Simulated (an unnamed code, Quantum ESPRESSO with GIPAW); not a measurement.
# Solid-state NMR of Li3AlF6 by GIPAW

What would the 19F NMR spectrum of Li3AlF6 look like, and which site gives which line?

Main program and level: Quantum ESPRESSO with GIPAW 8.0dev (patched build); DFT, PBEsol, plane-wave PAW (pslibrary 1.0.0 recipes), scalar-relativistic, GIPAW; a patched development version of the program.

**1. Set-up**

Symmetry: Fm-3m, No. 225, cubic system. The conventional cell has a = 7.369 Å, b = 7.369 Å, c = 7.369 Å, α = 90.00°, β = 90.00°, γ = 90.00°. Al has 6 F at 1.79 Å nearest. F has 1 Al at 1.79 Å and 1 Li at 1.90 Å nearest. Nearest to Li lie 6 F at 1.90 Å. Nearest to Li lie 12 F at 2.61 Å. Farther neighbours and most contacts between anions are not listed.

As a file:

```cif
data_structure
_symmetry_space_group_name_H-M 'Fm-3m'
_symmetry_Int_Tables_number 225
_cell_length_a 7.3689
_cell_length_b 7.3689
_cell_length_c 7.3689
_cell_angle_alpha 90.000
_cell_angle_beta 90.000
_cell_angle_gamma 90.000
_cell_volume 400.13
loop_
_atom_site_label
_atom_site_type_symbol
_atom_site_symmetry_multiplicity
_atom_site_Wyckoff_symbol
_atom_site_fract_x
_atom_site_fract_y
_atom_site_fract_z
_atom_site_occupancy
Al1 Al 4 a 0.00000 0.00000 0.00000 1
F1 F 24 e 0.24259 0.00000 0.00000 1
Li1 Li 4 b 0.50000 0.00000 0.00000 1
Li2 Li 8 c 0.25000 0.25000 0.75000 1
```

The cell is a computed entry of the Materials Project; it need not be the form that is stable at ambient conditions.

This structure had its atoms relaxed beforehand (DFT, PBEsol, plane-wave PAW (pslibrary 1.0.0 recipes), Quantum ESPRESSO with GIPAW), starting from the database entry, since shieldings follow bond lengths closely.

**2. The SCF step**

GIPAW is a response on top of the ground state, so the wavefunctions come first. Their errors pass straight into the induced current, hence the tight threshold. No empty states are asked for: the response is solved without them. The mesh has a spacing of 0.50 Å⁻¹ at most. The PAW files were made with ld1.x from the pslibrary 1.0.0 recipes, with GIPAW reconstruction switched on (the recipe of F slightly mended, as the packaged one fails to give a sound file).

File scf.in:

```
&control
  calculation = 'scf'
  prefix = 'x'
  outdir = './tmp/'
  pseudo_dir = './'
/
&system
  ibrav = 0
  nat = 10
  ntyp = 3
  ecutwfc = 55
  ecutrho = 330
  nbnd = 27
/
&electrons
  conv_thr = 1.0d-10
  mixing_beta = 0.7
  electron_maxstep = 100
/
ATOMIC_SPECIES
  Al 26.982 Al.pbesol-n-kjpaw_psl.1.0.0-gipaw.UPF
  F 18.998 F.pbesol-n-kjpaw_psl.1.0.0-gipaw.UPF
  Li 6.940 Li.pbesol-sl-kjpaw_psl.1.0.0-gipaw.UPF
CELL_PARAMETERS angstrom
  0.00000000 3.68442785 3.68442785
  3.68442785 0.00000000 3.68442785
  3.68442785 3.68442785 0.00000000
ATOMIC_POSITIONS crystal
  Al -0.00000000 0.00000000 0.00000000
  F 0.75741216 0.24258784 0.24258784
  F 0.75741216 0.24258784 0.75741216
  F 0.24258784 0.75741216 0.24258784
  F 0.75741216 0.75741216 0.24258784
  F 0.24258784 0.75741216 0.75741216
  F 0.24258784 0.24258784 0.75741216
  Li 0.50000000 0.50000000 0.50000000
  Li 0.75000000 0.75000000 0.75000000
  Li 0.25000000 0.25000000 0.25000000
K_POINTS automatic
  3 3 3 0 0 0
```

Launch:

```
> mpirun -np 4 pw.x -nk 4 -in scf.in > scf.out
```

Log:

```text
using ibrav=0 with symmetry is DISCOURAGED, use correct ibrav instead

     bravais-lattice index     =            0
     lattice parameter (alat)  =       9.8465  a.u.
     unit-cell volume          =     675.0513 (a.u.)^3
     number of atoms/cell      =           10
     number of atomic types    =            3
     number of electrons       =        54.00
     number of Kohn-Sham states=           27
     kinetic-energy cutoff     =      55.0000  Ry
     charge density cutoff     =     330.0000  Ry
     scf convergence threshold =      1.0E-10
     mixing beta               =       0.7000
     number of iterations used =            8  plain     mixing
     Exchange-correlation= SLA-PW-PSX-PSC
                           (   1   4  10   8   0   0   0)
[...]
Al                3.00    26.98200     Al( 1.00)
     F                 7.00    18.99800     F ( 1.00)
     Li                3.00     6.94000     Li( 1.00)

     48 Sym. Ops., with inversion, found
[...]
number of k points=     4
[...]
Dense  grid:    68681 G-vectors     FFT dimensions: (  60,  60,  60)

     Smooth grid:    37309 G-vectors     FFT dimensions: (  48,  48,  48)

     Check: negative core charge=   -0.000003

     Initial potential from superposition of free atoms

     starting charge      53.9834, renormalised to      54.0000
     Starting wfcs are   43 randomized atomic wfcs

     Self-consistent Calculation

     iteration #  1     ecut=    55.00 Ry     beta= 0.70
     Davidson diagonalization with overlap
     ethr =  1.00E-02,  avg # of iterations =  2.0

     total energy              =    -436.79787445 Ry
     estimated scf accuracy    <       0.86996373 Ry

     iteration #  2     ecut=    55.00 Ry     beta= 0.70
     Davidson diagonalization with overlap
     ethr =  1.61E-03,  avg # of iterations =  2.8

     total energy              =    -437.07053045 Ry
     estimated scf accuracy    <       0.59110980 Ry

     iteration #  3     ecut=    55.00 Ry     beta= 0.70
     Davidson diagonalization with overlap
     ethr =  1.09E-03,  avg # of iterations =  2.0

     total energy              =    -437.17814899 Ry
     estimated scf accuracy    <       0.00435794 Ry

[...]
total energy              =    -437.18255391 Ry
[...]
iteration # 14     ecut=    55.00 Ry     beta= 0.70
     Davidson diagonalization with overlap
     ethr =  2.35E-12,  avg # of iterations =  4.0

     total energy              =    -437.18255391 Ry
     estimated scf accuracy    <          1.3E-10 Ry

     iteration # 15     ecut=    55.00 Ry     beta= 0.70
     Davidson diagonalization with overlap
     ethr =  2.37E-13,  avg # of iterations =  2.0

     End of self-consistent calculation
     [one-electron energies left out]

!    total energy              =    -437.18255391 Ry
     total all-electron energy =     -1725.928310 Ry
     estimated scf accuracy    <          1.8E-11 Ry

     The total energy is the sum of the following terms:
     one-electron contribution =    -169.08435153 Ry
     hartree contribution      =     111.86095669 Ry
     xc contribution           =     -70.46814318 Ry
     ewald contribution        =    -211.79009530 Ry
     one-center paw contrib.   =     -97.70092059 Ry

     convergence has been achieved in  15 iterations
[...]
JOB DONE.
```

The job ended after 14 s (4 MPI ranks of Arm Neoverse V1, shared host; peak memory 0.63 GiB).

It converged in 15 cycles to an estimated accuracy of 2e-11 Ry, on 4 irreducible k-points.

**3. Shieldings**

A uniform field breaks periodicity, so gipaw.x applies it as a wave of small q and takes the limit. It solves for the first-order states, builds the induced current and gets the field at each nucleus by Biot–Savart; the PAW spheres add what the smooth waves miss near the nuclei. pawproj makes the reconstruction use the PAW data sets' own projectors.

File nmr.in:

```
&inputgipaw
  job = 'nmr'
  prefix = 'x'
  tmp_dir = './tmp/'
  restart_mode = 'from_scratch'
  verbosity = 'low'
  q_gipaw = 0.01
  spline_ps = .true.
  conv_threshold = 1.0d-11
  use_nmr_macroscopic_shape = .false.
  pawproj(1) = .true.
  pawproj(2) = .true.
  pawproj(3) = .true.
/
```

Launch:

```
> mpirun -np 4 gipaw.x -in nmr.in > nmr.out
```

Log:

```text
[banner, memory and clock lines left out]
[a note of our patched build left out]

     Parallelizing q-star over 1 images

     IMPORTANT: XC functional enforced from input :
     Exchange-correlation= PBESOL
                           (   1   4  10   8   0   0   0)
     Any further DFT definition will be discarded
     Please, verify this is what you really want

     Check: negative core charge=   -0.000003
[...]
alpha_pv=     85.5190 eV

     spline_ps is .false., expect some extrapolation errors

     q-space interpolation up to    66.00 Rydberg

     GIPAW job: nmr
     NMR macroscopic correction: no
[...]
Computing the magnetic susceptibility     isolve=0    ethr=  0.1000E-10
     Starting from scratch
     k-point #    1 of     4      pool #  1    cpu time:       1.0
[...]
End of magnetic susceptibility calculation

     f-sum rule (1st term):
           -42.4490         -0.0000         -0.0000
            -0.0000        -42.4490         -0.0000
            -0.0000         -0.0000        -42.4490

     f-sum rule (2nd term):
            -2.1572          0.0000          0.0000
             0.0000         -2.1572          0.0000
             0.0000          0.0000         -2.1572

     f-sum rule (should be   -44.5848):
           -44.6062         -0.0000         -0.0000
            -0.0000        -44.6062         -0.0000
            -0.0000         -0.0000        -44.6062

[... susceptibilities left out ...]
     Contributions to the NMR chemical shifts: -------------------------------

     Macroscopic shape contribution in ppm:                    0.00
             0.0000          0.0000          0.0000
             0.0000          0.0000          0.0000
             0.0000          0.0000          0.0000

     Core contribution in ppm:

     Atom  1  Al  pos: (  0.000000  0.000000  0.000000)  core sigma:         765.91
     Atom  2  F   pos: (  0.343071  0.707107  0.707107)  core sigma:         305.83
     Atom  3  F   pos: (  0.707107  1.071143  0.707107)  core sigma:         305.83
     Atom  4  F   pos: (  0.707107  0.343071  0.707107)  core sigma:         305.83
     Atom  5  F   pos: (  0.707107  0.707107  1.071143)  core sigma:         305.83
     Atom  6  F   pos: (  1.071143  0.707107  0.707107)  core sigma:         305.83
     Atom  7  F   pos: (  0.707107  0.707107  0.343071)  core sigma:         305.83
     Atom  8  Li  pos: (  0.707107  0.707107  0.707107)  core sigma:           0.00
     Atom  9  Li  pos: (  1.060660  1.060660  1.060660)  core sigma:           0.00
     Atom 10  Li  pos: (  0.353553  0.353553  0.353553)  core sigma:           0.00

     Bare contribution in ppm:

     Atom  1  Al  pos: (  0.000000  0.000000  0.000000)  bare sigma:         -17.52
[...]
Atom  2  F   pos: (  0.343071  0.707107  0.707107)  bare sigma:          95.04
[...]
Atom  3  F   pos: (  0.707107  1.071143  0.707107)  bare sigma:          95.04
[...]
Atom  4  F   pos: (  0.707107  0.343071  0.707107)  bare sigma:          95.04
[...]
Atom  5  F   pos: (  0.707107  0.707107  1.071143)  bare sigma:          95.04
[...]
Atom  6  F   pos: (  1.071143  0.707107  0.707107)  bare sigma:          95.04
[...]
Atom  7  F   pos: (  0.707107  0.707107  0.343071)  bare sigma:          95.04
[...]
Atom  8  Li  pos: (  0.707107  0.707107  0.707107)  bare sigma:          13.67
[...]
Atom  9  Li  pos: (  1.060660  1.060660  1.060660)  bare sigma:          12.98
[...]
Atom 10  Li  pos: (  0.353553  0.353553  0.353553)  bare sigma:          12.98
[...]
Diamagnetic contribution in ppm:

     Atom  1  Al  pos: (  0.000000  0.000000  0.000000)  dia sigma:           2.29
[...]
Atom  2  F   pos: (  0.343071  0.707107  0.707107)  dia sigma:          43.42
[...]
Atom  3  F   pos: (  0.707107  1.071143  0.707107)  dia sigma:          43.42
[...]
Atom  4  F   pos: (  0.707107  0.343071  0.707107)  dia sigma:          43.42
[...]
Atom  5  F   pos: (  0.707107  0.707107  1.071143)  dia sigma:          43.42
[...]
Atom  6  F   pos: (  1.071143  0.707107  0.707107)  dia sigma:          43.42
[...]
Atom  7  F   pos: (  0.707107  0.707107  0.343071)  dia sigma:          43.42
[...]
Atom  8  Li  pos: (  0.707107  0.707107  0.707107)  dia sigma:          69.52
[...]
Atom  9  Li  pos: (  1.060660  1.060660  1.060660)  dia sigma:          72.06
[...]
Atom 10  Li  pos: (  0.353553  0.353553  0.353553)  dia sigma:          72.06
[...]
Paramagnetic contribution in ppm:

     Atom  1  Al  pos: (  0.000000  0.000000  0.000000)  para sigma:        -204.42
[...]
Atom  2  F   pos: (  0.343071  0.707107  0.707107)  para sigma:         175.02
[...]
Atom  3  F   pos: (  0.707107  1.071143  0.707107)  para sigma:         175.02
[...]
Atom  4  F   pos: (  0.707107  0.343071  0.707107)  para sigma:         175.02
[...]
Atom  5  F   pos: (  0.707107  0.707107  1.071143)  para sigma:         175.02
[...]
Atom  6  F   pos: (  1.071143  0.707107  0.707107)  para sigma:         175.02
[...]
Atom  7  F   pos: (  0.707107  0.707107  0.343071)  para sigma:         175.02
[...]
Atom  8  Li  pos: (  0.707107  0.707107  0.707107)  para sigma:          -1.60
[...]
Atom  9  Li  pos: (  1.060660  1.060660  1.060660)  para sigma:          -0.55
[...]
Atom 10  Li  pos: (  0.353553  0.353553  0.353553)  para sigma:          -0.55
[...]
Paramagnetic US occ-occ contribution in ppm:

     Atom  1  Al  pos: (  0.000000  0.000000  0.000000)  para_oo sigma:          -2.23
[...]
Atom  2  F   pos: (  0.343071  0.707107  0.707107)  para_oo sigma:          -1.42
[...]
Atom  3  F   pos: (  0.707107  1.071143  0.707107)  para_oo sigma:          -1.42
[...]
Atom  4  F   pos: (  0.707107  0.343071  0.707107)  para_oo sigma:          -1.42
[...]
Atom  5  F   pos: (  0.707107  0.707107  1.071143)  para_oo sigma:          -1.42
[...]
Atom  6  F   pos: (  1.071143  0.707107  0.707107)  para_oo sigma:          -1.42
[...]
Atom  7  F   pos: (  0.707107  0.707107  0.343071)  para_oo sigma:          -1.42
[...]
Atom  8  Li  pos: (  0.707107  0.707107  0.707107)  para_oo sigma:          -0.01
[...]
Atom  9  Li  pos: (  1.060660  1.060660  1.060660)  para_oo sigma:          -0.00
[...]
Atom 10  Li  pos: (  0.353553  0.353553  0.353553)  para_oo sigma:          -0.00
[...]
Paramagnetic US L_R Q_R contribution in ppm:

     Atom  1  Al  pos: (  0.000000  0.000000  0.000000)  para_lq sigma:          -8.13
[...]
Atom  2  F   pos: (  0.343071  0.707107  0.707107)  para_lq sigma:        -303.00
[...]
Atom  3  F   pos: (  0.707107  1.071143  0.707107)  para_lq sigma:        -303.00
[...]
Atom  4  F   pos: (  0.707107  0.343071  0.707107)  para_lq sigma:        -303.00
[...]
Atom  5  F   pos: (  0.707107  0.707107  1.071143)  para_lq sigma:        -303.00
[...]
Atom  6  F   pos: (  1.071143  0.707107  0.707107)  para_lq sigma:        -303.00
[...]
Atom  7  F   pos: (  0.707107  0.707107  0.343071)  para_lq sigma:        -303.00
[...]
Atom  8  Li  pos: (  0.707107  0.707107  0.707107)  para_lq sigma:          -0.24
[...]
Atom  9  Li  pos: (  1.060660  1.060660  1.060660)  para_lq sigma:          -0.06
[...]
Atom 10  Li  pos: (  0.353553  0.353553  0.353553)  para_lq sigma:          -0.06
[...]
Total NMR chemical shifts in ppm: ---------------------------------------
     (adopting the Simpson convention for anisotropy and asymmetry)-----------

     Atom  1  Al  pos: (  0.000000  0.000000  0.000000)  Total sigma:         535.91
           535.9078         -0.0000         -0.0000
            -0.0000        535.9078         -0.0000
            -0.0000         -0.0000        535.9078

     Al      1    anisotropy:      0.00    eta:    0.0000
[...]
Atom  2  F   pos: (  0.343071  0.707107  0.707107)  Total sigma:         314.89
           345.2064         -0.0000          0.0000
            -0.0000        299.7393          0.0000
             0.0000         -0.0000        299.7393

     F       2    anisotropy:     45.47    eta:    0.0000
[...]
Atom  3  F   pos: (  0.707107  1.071143  0.707107)  Total sigma:         314.89
[... its tensor is left out ...]
     Atom  4  F   pos: (  0.707107  0.343071  0.707107)  Total sigma:         314.89
[... its tensor is left out ...]
     Atom  5  F   pos: (  0.707107  0.707107  1.071143)  Total sigma:         314.89
[... its tensor is left out ...]
     Atom  6  F   pos: (  1.071143  0.707107  0.707107)  Total sigma:         314.89
[... its tensor is left out ...]
     Atom  7  F   pos: (  0.707107  0.707107  0.343071)  Total sigma:         314.89
[... its tensor is left out ...]
     Atom  8  Li  pos: (  0.707107  0.707107  0.707107)  Total sigma:          81.33
            81.3338          0.0000          0.0000
             0.0000         81.3338          0.0000
             0.0000          0.0000         81.3338

     Li      8    anisotropy:      0.00    eta:    0.0000
[...]
Atom  9  Li  pos: (  1.060660  1.060660  1.060660)  Total sigma:          84.44
            84.4360         -0.0000          0.0000
            -0.0000         84.4360         -0.0000
             0.0000         -0.0000         84.4360

     Li      9    anisotropy:      0.00    eta:    0.0000
[...]
Atom 10  Li  pos: (  0.353553  0.353553  0.353553)  Total sigma:          84.44
[... its tensor is left out ...]
```

It took 88 s on 4 MPI ranks; peak memory 0.45 GiB.

The f-sum rule is met to 0.021 of 44.6 (0.05 %). Converged shieldings require that this miss be small, but a small miss does not prove them.

From the symmetric part of each tensor, with principal values σ11 ≤ σ22 ≤ σ33: σ_iso is their mean, the span is σ33 − σ11 and the skew 3(σ_iso − σ22)/span. (gipaw.x prints an anisotropy in another convention.)

```csv
site,atom no.,atoms in cell,σ_iso (ppm),span (ppm),skew
Al,1,1,535.9,0.0,-
F,2,6,314.9,45.5,1.00
Li(1),8,1,81.33,0.00,-
Li(2),9,2,84.44,0.00,-
```

The macroscopic shape term is switched off. For a spherical sample the valence susceptibility of this run would add about 7 ppm to every site, a rough estimate, since the susceptibility converges slowly and lacks part of the PAW terms. Differences within the crystal don't depend on it, but shieldings of different compounds can't be compared to better than a few ppm without it.

Al, Li(1) and Li(2) sit on cubic site symmetry, where the tensor must be isotropic. An axis of order three or more runs through F, so two principal values coincide and the skew is ±1. In this run the largest span is that of F (site symmetry 4mm), with principal values 299.7, 299.7 and 345.2 ppm.

How the isotropic values are made up (ppm). The core part is that of the free atom's core; bare is the current of the smooth valence states; the last two are what the PAW spheres add to the diamagnetic and the paramagnetic current:

```csv
site,core,bare,"reconstruction, dia","reconstruction, para"
Al,765.9,-17.5,2.3,-214.8
F,305.8,95.0,43.4,-129.4
Li(1),0.0,13.7,69.5,-1.9
Li(2),0.0,13.0,72.1,-0.6
```

The quadrupolar nuclei (7Li and 27Al) sit on sites where the field gradient vanishes by symmetry, so they have no quadrupolar coupling.

(Continued in part 2 of 2.)

[Banner, clock, file and message-heading lines were taken out of the pw.x and gipaw.x logs.]

[Logs are printed without paths, hosts, clocks, repeated set-up lines and the standing remarks that a program may print on its own settings, such as how far it seeks lower states.]

[Hosts, paths, dates, database ids (printed as entryN), source tags and the programs' standing remarks are cut or masked in the printed files.]

[Where no reference line passes its bar on scatter, no shift is given, so a measured shift of this compound may stand uncompared.]
